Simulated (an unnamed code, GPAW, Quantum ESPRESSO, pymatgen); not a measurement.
# MnSi (Brownleeite): a ladder of relaxations against experiment, part 2 of 2

The experiment: a structure determination of MnSi (Brownleeite) (doi:10.1017/S0885715600017504, 1991; from the Crystallography Open Database) gives coordinates of symmetry P2_13 and, in the standard setting, a = 4.5559 Å; the temperature isn't stated. Of 2 other database entries left by a screen for date, conditions and known doubts (one for each paper, copies merged, outliers from papers on other subjects dropped), 2 agree within 0.3 % on the edges; their volumes differ by -0.5 to +0.1 %. An edge of 4.5598 Å at 298 K is reported in arxiv:cond-mat/0702460. The calculations give a static lattice, without the thermal and zero-point expansion that the measured cell holds, so a cell somewhat smaller than measured can be the better one. How near does each level of theory come, and at what cost?

Plane-wave DFT relaxations.

So far, conv a (Å): step 2 (PBE, the base run) 4.52; step 3 (LDA) 4.43.

## 4. PBEsol

Level of this step: DFT, PBEsol, plane waves, PAW files of the set soft_1, scalar-relativistic, ferromagnetic start, cell and ions relaxed at zero pressure, no thermal or zero-point expansion; PAW set soft_1 (unnamed code).

PBEsol was built with lattice constants of solids in mind.

The input, input.yaml:

```yaml
crystal:
  lattice:
    - [4.5559, 0.0, 0.0]
    - [0.0, 4.5559, 0.0]
    - [0.0, 0.0, 4.5559]
  atoms:
    - { symbol: Mn, position: [0.1395, 0.1395, 0.1395], spin: 4.0 }
    - { symbol: Mn, position: [0.3605, 0.8605, 0.6395], spin: 4.0 }
    - { symbol: Mn, position: [0.6395, 0.3605, 0.8605], spin: 4.0 }
    - { symbol: Mn, position: [0.8605, 0.6395, 0.3605], spin: 4.0 }
    - { symbol: Si, position: [0.8474, 0.8474, 0.8474] }
    - { symbol: Si, position: [0.6526, 0.1526, 0.3474] }
    - { symbol: Si, position: [0.3474, 0.6526, 0.1526] }
    - { symbol: Si, position: [0.1526, 0.3474, 0.6526] }
magnetization:
  spin_polarized: true
kpoints:
  mp_grid: { grid: [7, 7, 7] }
scf:
  occupations: { method: fermi_dirac, width: 0.05 }
hamiltonian:
  xc: pbesol
  pseudopotentials: { kind: paw, paw: { folder: soft_1 }, xc_functional: pbe }
relax:
  f_tol: 0.01
  max_steps: 60
  cell: { stress_tol: 0.02 }
output:
  forces: true
  stress: true
```

Command:

```console
> dft run input.yaml --threads 4 --pin off --max-ram 16384MiB --backend cpu --events-out ev --progress --plain --runs-dir out
```

Numbers of over 12 decimals in the logs are rounded to 6 here.

The program printed:

```text
[...]
Crystal: 8 atoms, lattice volume = 94.563 Å³
Basis set: ecut = 420 eV, 1839 PW (Γ), exchange–correlation on 64×64×64 points (8 copies of the dense FFT grid, shifted against one another)
Bands: 56, of which v1, the nominal top of the filled ones, is band 38 counted from 1 (37 counted from 0)
Symmetry: 12 space group operations
[...]
- { symbol: Mn, position: [0.362919, 0.862919, 0.637081] }
    - { symbol: Mn, position: [0.637081, 0.362919, 0.862919] }
    - { symbol: Mn, position: [0.862919, 0.637081, 0.362919] }
    - { symbol: Si, position: [0.845364, 0.845364, 0.845364] }
    - { symbol: Si, position: [0.654636, 0.154636, 0.345364] }
    - { symbol: Si, position: [0.345364, 0.654636, 0.154636] }
    - { symbol: Si, position: [0.154636, 0.345364, 0.654636] }
[key lines of the parts left out:]
SCF converged after 7 iterations
Magnetization: 3.6496 μB (39.8248 up, 36.1752 down)
Free energy (F): -17965.510206 eV
Fermi energy:    16.441149 eV
P = ⅓ Tr σ = 0.0008 GPa (0.008 kbar)
```

It took 59 s on 4 threads of Arm Neoverse V1, shared host; peak memory 0.52 GiB; 3.8 min of CPU time.

Conventional cell: a = 4.4717 Å (-1.85 %); volume 11.177 Å³ an atom; total moment 3.65 μB a primitive cell.

PBEsol: volume error -5.4 %, against -2.4 % for PBE; the edges move by 1.03 % at most.

## 5. r2SCAN

The meta-GGA r2SCAN adds the kinetic-energy density and is more flexible than a GGA; it wants a higher cutoff. The cutoff is 500 eV.

Changes to input.yaml since step 4:

```diff
@@ -21,4 +21,4 @@
 hamiltonian:
-  xc: pbesol
-  pseudopotentials: { kind: paw, paw: { folder: soft_1 }, xc_functional: pbe }
+  xc: r2scan
+  pseudopotentials: { kind: paw, paw: { folder: soft_1 } }
 relax:
```

The program printed:

```text
[...]
Crystal: 8 atoms, lattice volume = 94.563 Å³
Basis set: ecut = 500 eV, 2373 PW (Γ), exchange–correlation on 144×144×144 points (64 copies of the dense FFT grid, shifted against one another)
Bands: 56, of which v1, the nominal top of the filled ones, is band 38 counted from 1 (37 counted from 0)
Symmetry: 12 space group operations
[...]
- { symbol: Mn, position: [0.360931, 0.860931, 0.639069] }
    - { symbol: Mn, position: [0.639069, 0.360931, 0.860931] }
    - { symbol: Mn, position: [0.860931, 0.639069, 0.360931] }
    - { symbol: Si, position: [0.845254, 0.845254, 0.845254] }
    - { symbol: Si, position: [0.654746, 0.154746, 0.345254] }
    - { symbol: Si, position: [0.345254, 0.654746, 0.154746] }
    - { symbol: Si, position: [0.154746, 0.345254, 0.654746] }
[key lines of the parts left out:]
SCF converged after 11 iterations
Magnetization: 8.1072 μB (42.0536 up, 33.9464 down)
Free energy (F): -18174.814605 eV
Fermi energy:    15.677521 eV
P = ⅓ Tr σ = -0.0092 GPa (-0.092 kbar)
```

Elapsed: 98 s, on 4 threads; peak memory 0.72 GiB.

The PAW files were generated with PBE; the program regenerates their frozen core for this functional.

Conventional cell: a = 4.5604 Å (+0.10 %); volume 11.855 Å³ an atom; total moment 8.11 μB a primitive cell.

r2SCAN: volume error +0.3 %, against -2.4 % for PBE; the edges move by 0.93 % at most. The moment changes too, from 3.92 to 8.11 μB, and moment and volume are coupled.

## 6. PBEsol (QE, GBRV)

PBEsol is run once more in Quantum ESPRESSO, as an independent check.

The input, pw.in:

```
&control
  calculation = 'vc-relax'
  pseudo_dir = './'
  outdir = './tmp'
  disk_io = 'none'
  tstress = .true.
  tprnfor = .true.
  forc_conv_thr = 3.89e-04
  etot_conv_thr = 1.0e-4
  nstep = 60
/
&system
  ibrav = 0
  nat = 8
  ntyp = 2
  ecutwfc = 40
  ecutrho = 240
  occupations = 'smearing'
  smearing = 'fd'
  degauss = 0.00367
  nspin = 2
  starting_magnetization(1) = 0.60
/
&electrons
  conv_thr = 4.0e-08
  mixing_beta = 0.4
  electron_maxstep = 120
/
&ions
/
&cell
  press_conv_thr = 0.15
/
ATOMIC_SPECIES
  Mn 54.938 mn_pbesol_v1.5.uspp.F.UPF
  Si 28.085 si_pbesol_v1.uspp.F.UPF
CELL_PARAMETERS angstrom
  4.55590000 0.00000000 0.00000000
  0.00000000 4.55590000 0.00000000
  0.00000000 0.00000000 4.55590000
ATOMIC_POSITIONS crystal
  Mn 0.13950000 0.13950000 0.13950000
  Mn 0.36050000 0.86050000 0.63950000
  Mn 0.63950000 0.36050000 0.86050000
  Mn 0.86050000 0.63950000 0.36050000
  Si 0.84740000 0.84740000 0.84740000
  Si 0.65260000 0.15260000 0.34740000
  Si 0.34740000 0.65260000 0.15260000
  Si 0.15260000 0.34740000 0.65260000
K_POINTS automatic
  7 7 7 0 0 0
```

Command:

```console
> OMP_NUM_THREADS=1 mpirun -n 4 pw.x -nk 4 -in pw.in > pw.x.log
```

The program printed:

```text
Program PWSCF v.7.5 starts

     This program is part of the open-source Quantum ESPRESSO suite
     for quantum simulation of materials; please cite
         "P. Giannozzi et al., J. Phys.:Condens. Matter 21 395502 (2009);
         "P. Giannozzi et al., J. Phys.:Condens. Matter 29 465901 (2017);
         "P. Giannozzi et al., J. Chem. Phys. 152 154105 (2020);
          URL
[...]
0.00000000   0.00000333   0.00000000            0.00        0.49        0.00
   0.00000000   0.00000000   0.00000333            0.00        0.00        0.49

     Message from routine punch:
     Nothing written, as per user request (disk_io='none')

     [... timings left out ...]
=------------------------------------------------------------------------------=
   JOB DONE.
=------------------------------------------------------------------------------=
[key lines of the parts left out:]
!    total energy              =    -882.88582275 Ry
total magnetization       =     3.68 Bohr mag/cell
the Fermi energy is    16.4402 ev
convergence has been achieved in  17 iterations
```

Conventional cell: a = 4.4709 Å (-1.87 %); volume 11.171 Å³ an atom; total moment 3.68 μB a primitive cell.

PBEsol (QE, GBRV): volume error -5.5 %, against -5.4 % for PBEsol; the edges move by 0.02 % at most.

## 7. PBE-D3(BJ)

Semilocal functionals miss long-range dispersion, so an attractive term is added, which should shrink the cell.

Changes to input.yaml since step 5:

```diff
@@ -21,4 +21,5 @@
 hamiltonian:
-  xc: r2scan
+  xc: pbe
   pseudopotentials: { kind: paw, paw: { folder: soft_1 } }
+  dispersion: d3bj
 relax:
```

Command:

```console
> dft run input.yaml --threads 4 --pin off --max-ram 16384MiB --backend cpu --events-out ev --progress --plain --runs-dir out
```

The program printed:

```text
[...]
Crystal: 8 atoms, lattice volume = 94.563 Å³
Basis set: ecut = 420 eV, 1839 PW (Γ), exchange–correlation on 64×64×64 points (8 copies of the dense FFT grid, shifted against one another)
Bands: 56, of which v1, the nominal top of the filled ones, is band 38 counted from 1 (37 counted from 0)
Symmetry: 12 space group operations
[...]
- { symbol: Mn, position: [0.362693, 0.862693, 0.637307] }
    - { symbol: Mn, position: [0.637307, 0.362693, 0.862693] }
    - { symbol: Mn, position: [0.862693, 0.637307, 0.362693] }
    - { symbol: Si, position: [0.845532, 0.845532, 0.845532] }
    - { symbol: Si, position: [0.654468, 0.154468, 0.345532] }
    - { symbol: Si, position: [0.345532, 0.654468, 0.154468] }
    - { symbol: Si, position: [0.154468, 0.345532, 0.654468] }
[key lines of the parts left out:]
SCF converged after 8 iterations
Magnetization: 3.7981 μB (39.8991 up, 36.1009 down)
Free energy (F): -18145.883090 eV
Fermi energy:    16.561580 eV
P = ⅓ Tr σ = 0.0006 GPa (0.006 kbar)
```

Run time: 59 s. Hardware: 4 threads; peak memory 0.52 GiB; 3.8 min of CPU time.

Conventional cell: a = 4.4725 Å (-1.83 %); volume 11.183 Å³ an atom; total moment 3.80 μB a primitive cell.

PBE-D3(BJ): volume error -5.4 %, against -2.4 % for PBE; the edges move by 1.02 % at most.

## 8. PBE-D4

A dispersion term is added to PBE, to see how much it pulls the cell in. D4 scales its coefficients with the atomic charges, which D3 doesn't.

Changes to input.yaml since step 7:

```diff
@@ -23,3 +23,3 @@
   pseudopotentials: { kind: paw, paw: { folder: soft_1 } }
-  dispersion: d3bj
+  dispersion: d4
 relax:
```

The program printed:

```text
[...]
Crystal: 8 atoms, lattice volume = 94.563 Å³
Basis set: ecut = 420 eV, 1839 PW (Γ), exchange–correlation on 64×64×64 points (8 copies of the dense FFT grid, shifted against one another)
Bands: 56, of which v1, the nominal top of the filled ones, is band 38 counted from 1 (37 counted from 0)
Symmetry: 12 space group operations
[...]
- { symbol: Mn, position: [0.362742, 0.862742, 0.637258] }
    - { symbol: Mn, position: [0.637258, 0.362742, 0.862742] }
    - { symbol: Mn, position: [0.862742, 0.637258, 0.362742] }
    - { symbol: Si, position: [0.845509, 0.845509, 0.845509] }
    - { symbol: Si, position: [0.654491, 0.154491, 0.345509] }
    - { symbol: Si, position: [0.345509, 0.654491, 0.154491] }
    - { symbol: Si, position: [0.154491, 0.345509, 0.654491] }
[key lines of the parts left out:]
SCF converged after 5 iterations
Magnetization: 3.8056 μB (39.9028 up, 36.0972 down)
Free energy (F): -18146.063784 eV
Fermi energy:    16.536792 eV
P = ⅓ Tr σ = 0.0002 GPa (0.002 kbar)
```

Wall time 58 s (4 threads); peak memory 0.53 GiB.

Conventional cell: a = 4.4745 Å (-1.79 %); volume 11.198 Å³ an atom; total moment 3.81 μB a primitive cell.

PBE-D4: volume error -5.3 %, against -2.4 % for PBE; the edges move by 0.97 % at most.

## 9. All runs together

| run | Δa (%) | ΔV (%) | largest atom shift from the start (Å) | wall time |
| --- | --- | --- | --- | --- |
| PBE | -0.82 | -2.4 | 0.024 | 46 s |
| LDA | -2.82 | -8.2 | 0.016 | 67 s |
| PBEsol | -1.85 | -5.4 | 0.019 | 59 s |
| r2SCAN | +0.10 | +0.3 | 0.017 | 98 s |
| PBEsol (QE, GBRV) | -1.87 | -5.5 | 0.018 | - |
| PBE-D3(BJ) | -1.83 | -5.4 | 0.017 | 59 s |
| PBE-D4 | -1.79 | -5.3 | 0.017 | 58 s |

Shifts are changes of fractional coordinates times the final cell. The unnamed code times are on 4 threads of Arm Neoverse V1, shared host.

## 10. Summary of results

```
measured volume                            : 11.820 Å³ an atom
range over the levels shown, base settings : -8.2 to +0.3 %
a, r2SCAN                                  : 4.5604 Å (measured 4.5559 Å)
```

In words: Among the levels shown here at base settings, second runs of a level in another program or with other potentials apart, nearest the measured volume is r2SCAN (+0.3 %) and furthest LDA (-8.2 %). Thermal and zero-point motion add to the measured volume, from a few tenths of a percent in stiff or open networks to a few percent in soft salts, soft metals and crystals of the lightest elements, and a static lattice lacks it, so the fair target lies somewhat below the measured value, by an amount that wasn't calculated. The other entries differ from the reference by up to 0.5 % in volume. The order among levels that lie close together is therefore not settled, and convergence was looked at for the base level at most. Even PBE lies below the measured volume. Dispersion changes the volume by -2.9 points in PBE-D3(BJ) and -2.8 points in PBE-D4. Pairwise terms ignore metallic screening; in a metal they tend to overbind, and a gain from them may be a cancelling of errors. PBEsol (QE, GBRV) lands -0.1 points from the PBEsol run in the unnamed code; its own cutoff and mesh weren't tested. All magnetic runs start ferromagnetic and no other order was tried. Where the real compound is an antiferromagnet or a paramagnet, as most 3d oxides, halides and chalcogenides are, the errors mix the functional with the wrong order and are no fair test of it. Among the unnamed-code levels shown, wall times run from 46 s (PBE) to 98 s (r2SCAN); they depend on the number of relaxation steps and on a shared host as well as on the functional. The series held 19 more runs that this account leaves out, of which 7 used unsound settings on purpose and 1 other didn't finish. Further levels at base settings are among them, so «nearest», «furthest» and the ranges hold for the levels shown alone.

[Logs are printed without paths, hosts, clocks, repeated set-up lines and the standing remarks that a program may print on its own settings, such as how far it seeks lower states.]

[Hosts, paths, dates, database ids (printed as entryN), source tags and the programs' standing remarks are cut or masked in the printed files.]

[Quantum ESPRESSO's closing line is left out.]
